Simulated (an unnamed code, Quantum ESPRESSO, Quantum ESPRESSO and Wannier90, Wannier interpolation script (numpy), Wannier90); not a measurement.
# LiPd: spin Hall conductivity from Wannier functions

Wanted: a Wannier model of LiPd with spin–orbit coupling and its spin Hall conductivity.

Method: PBE, plane waves, spinors with spin–orbit coupling; Wannier interpolation, in Quantum ESPRESSO and Wannier90.

In doubt: a PseudoDojo file used here is known to give poor structures and forces, which bears on pressures, cells, forces and phonons.

### Step 1. The starting structure

Symmetry: Pm-3m, No. 221, cubic system. The conventional cell has a = 2.977 Å, b = 2.977 Å, c = 2.977 Å, α = 90.00°, β = 90.00°, γ = 90.00°. Li has 8 Pd at 2.58 Å nearest. Nearest to Pd lie 8 Li at 2.58 Å. Farther neighbours are not listed.

As a file:

```cif
data_structure
_symmetry_space_group_name_H-M 'Pm-3m'
_symmetry_Int_Tables_number 221
_cell_length_a 2.9770
_cell_length_b 2.9770
_cell_length_c 2.9770
_cell_angle_alpha 90.000
_cell_angle_beta 90.000
_cell_angle_gamma 90.000
_cell_volume 26.38
loop_
_atom_site_label
_atom_site_type_symbol
_atom_site_symmetry_multiplicity
_atom_site_Wyckoff_symbol
_atom_site_fract_x
_atom_site_fract_y
_atom_site_fract_z
_atom_site_occupancy
Li1 Li 1 a 0.00000 0.00000 0.00000 1
Pd1 Pd 1 b 0.50000 0.50000 0.50000 1
```

The cell is taken from the Crystallography Open Database. 

### Step 2. Self-consistent run

A spin Hall current needs spin–orbit coupling here, so the states are spinors from the start. The run fixes the density and the energy scale for the windows of the Wannier step.

The input, scf.in:

```
&control
  calculation = 'scf', prefix = 'w', outdir = './tmp', pseudo_dir = './pseudo'
/
&system
  ibrav = 0, nat = 2, ntyp = 2
  ecutwfc = 70
  occupations = 'smearing', smearing = 'fd', degauss = 0.003675
  nbnd = 39
  noncolin = .true., lspinorb = .true.
/
&electrons
  conv_thr = 1e-09, mixing_beta = 0.2, mixing_mode = 'plain', electron_maxstep = 100
/
CELL_PARAMETERS angstrom
 2.97700000 0.00000000 0.00000000
 0.00000000 2.97700000 0.00000000
 0.00000000 0.00000000 2.97700000
ATOMIC_SPECIES
 Li 1.0 Li.upf
 Pd 1.0 Pd.upf
ATOMIC_POSITIONS crystal
 Li 0.00000000 0.00000000 0.00000000
 Pd 0.50000000 0.50000000 0.50000000
K_POINTS automatic
 5 5 5 0 0 0
```

Run with:

```console
> OMP_NUM_THREADS=1 mpirun -n 2 pw.x -nk 2 -in scf.in > scf.out
```

Log:

```text
[excerpt: banner, timings and solver notes left out]
Program PWSCF v.7.5 starts
     bravais-lattice index     =            0
     lattice parameter (alat)  =       5.6257  a.u.
     unit-cell volume          =     178.0464 (a.u.)^3
     number of atoms/cell      =            2
     number of atomic types    =            2
     number of electrons       =        21.00
     number of Kohn-Sham states=           39
     kinetic-energy cutoff     =      70.0000  Ry
     charge density cutoff     =     280.0000  Ry
     scf convergence threshold =      1.0E-09
     mixing beta               =       0.2000
     number of iterations used =            8  plain     mixing
     Exchange-correlation= PBE
                           (   1   4   3   4   0   0   0)
     Non magnetic calculation with spin-orbit
     celldm(1)=   5.625715  celldm(2)=   0.000000  celldm(3)=   0.000000
     celldm(4)=   0.000000  celldm(5)=   0.000000  celldm(6)=   0.000000
     crystal axes: (cart. coord. in units of alat)
               a(1) = (   1.000000   0.000000   0.000000 )
               a(2) = (   0.000000   1.000000   0.000000 )
               a(3) = (   0.000000   0.000000   1.000000 )
     reciprocal axes: (cart. coord. in units 2 pi/alat)
               b(1) = (  1.000000  0.000000  0.000000 )
               b(2) = (  0.000000  1.000000  0.000000 )
               b(3) = (  0.000000  0.000000  1.000000 )
     PseudoPot. # 1 for Li read from file:
     ./pseudo/Li.upf
     Pseudo is Norm-conserving, Zval =  3.0
     Generated using ONCVPSP code by D. R. Hamann
     PseudoPot. # 2 for Pd read from file:
     ./pseudo/Pd.upf
     Pseudo is Norm-conserving + core correction, Zval = 18.0
     Generated using ONCVPSP code by D. R. Hamann
     atomic species   valence    mass     pseudopotential
     Li                3.00     1.00000     Li( 1.00)
     Pd               18.00     1.00000     Pd( 1.00)
     48 Sym. Ops., with inversion, found
   Cartesian axes
     site n.     atom                  positions (alat units)
         1        Li     tau(   1) = (   0.0000000   0.0000000   0.0000000  )
         2        Pd     tau(   2) = (   0.5000000   0.5000000   0.5000000  )
     number of k points=    10  Fermi-Dirac smearing, width (Ry)=  0.0037
                       cart. coord. in units 2pi/alat
        k(    1) = (   0.0000000   0.0000000   0.0000000), wk =   0.0080000
        k(    2) = (   0.0000000   0.0000000   0.2000000), wk =   0.0480000
[... cut ...]
   -32.7089 -32.7089   8.3160   8.3160   9.1767   9.1767   9.2826   9.2826
    10.2718  10.2718  10.3636  10.3636  10.6142  10.6142  18.9812  18.9812
    19.0576  19.0576  22.2599  22.2599  28.6921  28.6921  28.9422  28.9422
    29.1177  29.1177  31.3576  31.3576  31.3853  31.3853  36.2770
          k = 0.2000 0.2000 0.4000 (  1756 PWs)   bands (ev):
   -71.6017 -71.6017 -40.4606 -40.4606 -36.0244 -36.0244 -35.9809 -35.9809
   -32.7037 -32.7037   8.8974   8.8974   9.2659   9.2659   9.4871   9.4871
     9.7359   9.7359  10.5605  10.5605  11.9500  11.9500  15.4135  15.4135
    21.4019  21.4019  23.2769  23.2769  25.0110  25.0110  25.8978  25.8978
    29.2938  29.2938  32.1310  32.1310  34.3266  34.3266  36.5069
          k = 0.2000 0.4000 0.4000 (  1756 PWs)   bands (ev):
   -71.5983 -71.5983 -40.4717 -40.4717 -36.0387 -36.0387 -35.9966 -35.9966
   -32.7004 -32.7004   8.5870   8.5870   9.2367   9.2367   9.5271   9.5271
     9.9579   9.9579  11.2848  11.2848  13.2292  13.2292  15.6489  15.6489
    19.3106  19.3106  21.9876  21.9876  24.7513  24.7513  26.2126  26.2126
    26.5067  26.5067  31.2183  31.2183  35.8628  35.8628  37.9080
          k = 0.4000 0.4000 0.4000 (  1766 PWs)   bands (ev):
   -71.5950 -71.5950 -40.4825 -40.4825 -36.0330 -36.0330 -36.0325 -36.0325
   -32.6956 -32.6956   8.5068   8.5068   8.5469   8.5469   8.7577   8.7577
    11.3738  11.3738  11.4282  11.4282  15.2746  15.2746  18.2700  18.2700
    18.4563  18.4563  22.3638  22.3638  22.4993  22.4993  22.5186  22.5186
    24.7697  24.7697  26.8465  26.8465  40.7952  40.7977  40.8008
     the Fermi energy is    11.8878 ev
!    total energy              =    -285.41726474 Ry
     estimated scf accuracy    <          3.6E-10 Ry
     smearing contrib. (-TS)   =      -0.00079486 Ry
     internal energy E=F+TS    =    -285.41646987 Ry
     The total energy is F=E-TS. E is the sum of the following terms:
     one-electron contribution =    -128.00577446 Ry
     hartree contribution      =      71.74902530 Ry
     xc contribution           =     -45.81783343 Ry
     ewald contribution        =    -183.34188728 Ry
     convergence has been achieved in  11 iterations
     XML data file, charge density, pseudopotentials, collected wavefunctions
     Called by init_run:
     Called by electrons:
     Called by c_bands:
     Called by *egterg:
     Called by h_psi:
                                        0.00s GPU  (     186 calls)
     General routines
     Parallel routines
=------------------------------------------------------------------------------=
   JOB DONE.
=------------------------------------------------------------------------------=
=------------------------------------------------------------------------------=
   JOB DONE.
=------------------------------------------------------------------------------=
```

It took 8.6 s on 2 MPI ranks of Arm Neoverse V2, shared host.

Read from the output:

```yaml
fermi_energy: 11.89 eV
```

The run, held to time reversal, converged; its Fermi energy lies at 11.89 eV on this program's zero.

### Step 3. Reference path

A path that lies mostly off the mesh serves as the test of the interpolation.

The input, bands.in:

```
&control
  calculation = 'bands', prefix = 'w', outdir = './tmp', pseudo_dir = './pseudo', verbosity = 'low'
/
&system
  ibrav = 0, nat = 2, ntyp = 2
  ecutwfc = 70
  occupations = 'smearing', smearing = 'fd', degauss = 0.003675
  nbnd = 39
  noncolin = .true., lspinorb = .true.
/
&electrons
  conv_thr = 1e-09, mixing_beta = 0.2, mixing_mode = 'plain', electron_maxstep = 100, diago_full_acc = .true.
/
CELL_PARAMETERS angstrom
 2.97700000 0.00000000 0.00000000
 0.00000000 2.97700000 0.00000000
 0.00000000 0.00000000 2.97700000
ATOMIC_SPECIES
 Li 1.0 Li.upf
 Pd 1.0 Pd.upf
ATOMIC_POSITIONS crystal
 Li 0.00000000 0.00000000 0.00000000
 Pd 0.50000000 0.50000000 0.50000000
K_POINTS crystal_b
6
 0.00000000 0.00000000 0.00000000 10
 0.00000000 0.50000000 0.00000000 10
 0.50000000 0.50000000 0.00000000 10
 0.00000000 0.00000000 0.00000000 10
 0.50000000 0.50000000 0.50000000 10
 0.00000000 0.50000000 0.00000000 10
```

Run with:

```console
> OMP_NUM_THREADS=1 mpirun -n 2 pw.x -nk 2 -in bands.in > bands.out
```

Log:

```text
[excerpt: banner, timings and solver notes left out]
[banner, memory and clock lines left out]
     bravais-lattice index     =            0
     lattice parameter (alat)  =       5.6257  a.u.
     unit-cell volume          =     178.0464 (a.u.)^3
     number of atoms/cell      =            2
     number of atomic types    =            2
     number of electrons       =        21.00
     number of Kohn-Sham states=           39
     kinetic-energy cutoff     =      70.0000  Ry
     charge density cutoff     =     280.0000  Ry
     Exchange-correlation= PBE
[...]
27.1816  27.1816  30.7758  30.7758  31.1565  31.1565  33.5128
          k = 0.0000 0.5000 0.0000 (  1750 PWs)   bands (ev):
   -71.6056 -71.6056 -40.4494 -40.4494 -36.0268 -36.0268 -35.9473 -35.9473
   -32.7055 -32.7055   7.7962   7.7962   8.8594   8.8594   9.9662   9.9662
    10.1495  10.1495  11.1957  11.1957  11.8472  11.8472  13.3249  13.3249
    25.1621  25.1621  26.2675  26.2675  26.3173  26.3173  26.9410  26.9410
    27.3130  27.3130  30.2429  30.2429  30.7455  30.7455  33.3093
     XML data file, pseudopotentials, collected wavefunctions
                                        0.00s GPU  (     809 calls)
                                        0.00s GPU  (     809 calls)
```

Run time: 24 s. Hardware: 2 MPI ranks; 47 s of CPU time.

### Step 4. Non-self-consistent run

This interface needs every point of a uniform mesh, without symmetry, and many empty states for the outer window.

The input, nscf.in:

```
&control
  calculation = 'nscf', prefix = 'w', outdir = './tmp', pseudo_dir = './pseudo', verbosity = 'low'
/
&system
  ibrav = 0, nat = 2, ntyp = 2
  ecutwfc = 70
  occupations = 'smearing', smearing = 'fd', degauss = 0.003675
  nbnd = 64
  noncolin = .true., lspinorb = .true.
  nosym = .true., noinv = .true.
/
&electrons
  conv_thr = 1e-09, mixing_beta = 0.2, mixing_mode = 'plain', electron_maxstep = 100, diago_full_acc = .true.
/
CELL_PARAMETERS angstrom
 2.97700000 0.00000000 0.00000000
 0.00000000 2.97700000 0.00000000
 0.00000000 0.00000000 2.97700000
ATOMIC_SPECIES
 Li 1.0 Li.upf
 Pd 1.0 Pd.upf
ATOMIC_POSITIONS crystal
 Li 0.00000000 0.00000000 0.00000000
 Pd 0.50000000 0.50000000 0.50000000
K_POINTS crystal
125
 0.0000000000 0.0000000000 0.0000000000 0.00800000
 0.0000000000 0.0000000000 0.2000000000 0.00800000
 0.0000000000 0.0000000000 0.4000000000 0.00800000
 ... (the rest of the uniform mesh)
```

Run with:

```console
> OMP_NUM_THREADS=1 mpirun -n 2 pw.x -nk 2 -in nscf.in > nscf.out
```

Log:

```text
[excerpt: banner, timings and solver notes left out]
[banner, memory and clock lines left out]
     bravais-lattice index     =            0
     lattice parameter (alat)  =       5.6257  a.u.
     unit-cell volume          =     178.0464 (a.u.)^3
     number of atoms/cell      =            2
     number of atomic types    =            2
     number of electrons       =        21.00
     number of Kohn-Sham states=           64
     kinetic-energy cutoff     =      70.0000  Ry
     charge density cutoff     =     280.0000  Ry
[...]
Dense  grid:    13997 G-vectors     FFT dimensions: (  30,  30,  30)
     The potential is recalculated from file :
     ./tmp/w.save/charge-density
     Starting wfcs are   22 randomized atomic wfcs +   42 random wfcs
     Band Structure Calculation
     End of band structure calculation
     Number of k-points >= 100: set verbosity='high' to print the bands.
     the Fermi energy is    11.8877 ev
     (compare with:    11.8878 eV, computed in scf)
     XML data file, pseudopotentials, collected wavefunctions
                                        0.00s GPU  (    2090 calls)
                                        0.00s GPU  (    2090 calls)
```

It took 1.9 min on 2 MPI ranks; 3.8 min of CPU time.

### Step 5. The interface to Wannier90

Overlaps between neighbouring points give spreads and the position operator; the spin matrices serve the spin current.

The input, pw2wan.in:

```
&inputpp
  outdir = './tmp', prefix = 'w', seedname = 'w'
  write_mmn = .true., write_amn = .true., write_spn = .true., spn_formatted = .true.
/
```

Run with:

```console
> OMP_NUM_THREADS=1 mpirun -n 2 pw2wannier90.x -in pw2wan.in > pw2wannier90.out
```

Log:

```text
[excerpt: banner, timings and solver notes left out]
[banner, memory and clock lines left out]
     Reading nscf_save data
     ./tmp/w.save/
     IMPORTANT: XC functional enforced from input :
     Exchange-correlation= PBE
                           (   1   4   3   4   0   0   0)
     Any further DFT definition will be discarded
     Please, verify this is what you really want
     Reading collected, re-writing distributed wavefunctions
      Spin CASE ( non-collinear )
  Wannier mode is: standalone
  -----------------
  *** Reading nnkp
  -----------------
[...]
0.000000    0.000000    0.000000  1  1  1    1.000000
[... cut ...]
  *** Compute  A projections
  Number of local k points =      125
  AMN calculated
  ---------------
  *** Compute  M
  ---------------
  Number of local k points =      125
  MMN calculated
  ------------------
  *** Compute  Spin
  ------------------
  Number of local k points =      125
  SPIN calculated
  *** Orbital terms are not computed
  *** SHC terms are not computed
  ----------------
  *** Write bands
  ----------------
  *** Plot info is not printed
  *** Parity info is not printed
  ------------
  *** Stop pp
  ------------
     Internal routines:
     Internal routines:
```

Wall time 35 s (2 MPI ranks); 69 s of CPU time.

### Step 6. Wannier90

The subspace is chosen for smoothness across the zone with the frozen states kept; with no localisation steps the functions are the projections of the trial orbitals on that subspace.

The input, w.win:

```
num_wann = 26
num_bands = 54
exclude_bands = 1-10
dis_win_max = 51.95
dis_froz_max = 14.89
dis_num_iter = 100
dis_conv_tol = 1e-7
dis_mix_ratio = 0.8
num_iter = 0
conv_tol = 1e-6
conv_window = 4
num_print_cycles = 50
guiding_centres = true
spinors = true
spn_formatted = true
write_u_matrices = true
begin projections
f=0.000000,0.000000,0.000000:s;p
f=0.500000,0.500000,0.500000:s;p;d
end projections
begin unit_cell_cart
ang
 2.97700000 0.00000000 0.00000000
 0.00000000 2.97700000 0.00000000
 0.00000000 0.00000000 2.97700000
end unit_cell_cart
begin atoms_frac
Li 0.00000000 0.00000000 0.00000000
Pd 0.50000000 0.50000000 0.50000000
end atoms_frac
mp_grid = 5 5 5
begin kpoints
 0.0000000000 0.0000000000 0.0000000000
 0.0000000000 0.0000000000 0.2000000000
 0.0000000000 0.0000000000 0.4000000000
 ... (the rest of the uniform mesh)
end kpoints
```

Run with:

```console
> OMP_NUM_THREADS=1 mpirun -n 2 wannier90.x w > wannier90.out
```

Log:

```text
[excerpt: banners, tables of k-points and intermediate centres left out]
                                    SYSTEM
                                    ------
                              Lattice Vectors (Ang)
                    a_1     2.977000   0.000000   0.000000
                    a_2     0.000000   2.977000   0.000000
                    a_3     0.000000   0.000000   2.977000
                   Unit Cell Volume:      26.38375  (Ang^3)
                        Reciprocal-Space Vectors (Ang^-1)
                    b_1     2.110576   0.000000   0.000000
                    b_2     0.000000   2.110576   0.000000
                    b_3     0.000000   0.000000   2.110576
 *----------------------------------------------------------------------------*
 |   Site       Fractional Coordinate          Cartesian Coordinate (Ang)     |
 +----------------------------------------------------------------------------+
 | li   1   0.00000   0.00000   0.00000   |    0.00000   0.00000   0.00000    |
 | pd   1   0.50000   0.50000   0.50000   |    1.48850   1.48850   1.48850    |
 *----------------------------------------------------------------------------*
                                ------------
                                K-POINT GRID
[... cut ...]
  WF centre and spread    8  (  0.000000, -0.000000,  0.000000 )     1.16151644
  WF centre and spread    9  (  1.488500,  1.488500,  1.488500 )     1.83405011
  WF centre and spread   10  (  1.488500,  1.488500,  1.488500 )     1.83405011
  WF centre and spread   11  (  1.488500,  1.488500,  1.488500 )     1.99383644
  WF centre and spread   12  (  1.488500,  1.488500,  1.488500 )     1.99383644
  WF centre and spread   13  (  1.488500,  1.488500,  1.488500 )     1.99383825
  WF centre and spread   14  (  1.488500,  1.488500,  1.488500 )     1.99383825
  WF centre and spread   15  (  1.488500,  1.488500,  1.488500 )     1.99383825
  WF centre and spread   16  (  1.488500,  1.488500,  1.488500 )     1.99383825
  WF centre and spread   17  (  1.488500,  1.488500,  1.488500 )     0.72534127
  WF centre and spread   18  (  1.488500,  1.488500,  1.488500 )     0.72534127
  WF centre and spread   19  (  1.488500,  1.488500,  1.488500 )     0.71577249
  WF centre and spread   20  (  1.488500,  1.488500,  1.488500 )     0.71577249
  WF centre and spread   21  (  1.488500,  1.488500,  1.488500 )     0.71577249
  WF centre and spread   22  (  1.488500,  1.488500,  1.488500 )     0.71577249
  WF centre and spread   23  (  1.488500,  1.488500,  1.488500 )     0.72534127
  WF centre and spread   24  (  1.488500,  1.488500,  1.488500 )     0.72534127
  WF centre and spread   25  (  1.488500,  1.488500,  1.488500 )     0.71577252
  WF centre and spread   26  (  1.488500,  1.488500,  1.488500 )     0.71577252
  Sum of centres and spreads ( 26.793000, 26.793000, 26.793000 )    33.05446473
         Spreads (Ang^2)       Omega I      =    19.395239014
        ================       Omega D      =     0.000050623
                               Omega OD     =    13.659175091
    Final Spread (Ang^2)       Omega Total  =    33.054464728
 Writing checkpoint file w.chk... done
 *---------------------------------------------------------------------------*
 |                               PLOTTING                                    |
 *---------------------------------------------------------------------------*
 *===========================================================================*
 *===========================================================================*
 All done: wannier90 exiting
```

Wannier90's subspace iteration was stopped at its cap, which is common practice; the check of the interpolation is the first test of the model.

Read from the output:

```
gauge-invariant spread : 19.40 Å²
diagonal spread        : 5.06e-5 Å²
off-diagonal spread    : 13.66 Å²
total spread           : 33.05 Å²
```

[end of part 1 of 2]

[Logs and program files are shortened in this print: banners, set-up blocks, solver, clock and traceback lines can be left out without a mark of their own.]

[Logs are printed without paths, hosts, clocks, repeated set-up lines and the standing remarks that a program may print on its own settings, such as how far it seeks lower states.]

[Hosts, paths, dates, database ids (printed as entryN), source tags and the programs' standing remarks are cut or masked in the printed files.]

[Where a cell is said to come from a database of computed structures, the database is the Materials Project.]

[Lattice constants of own cells that a recipe calls measured were typed without a cited source.]
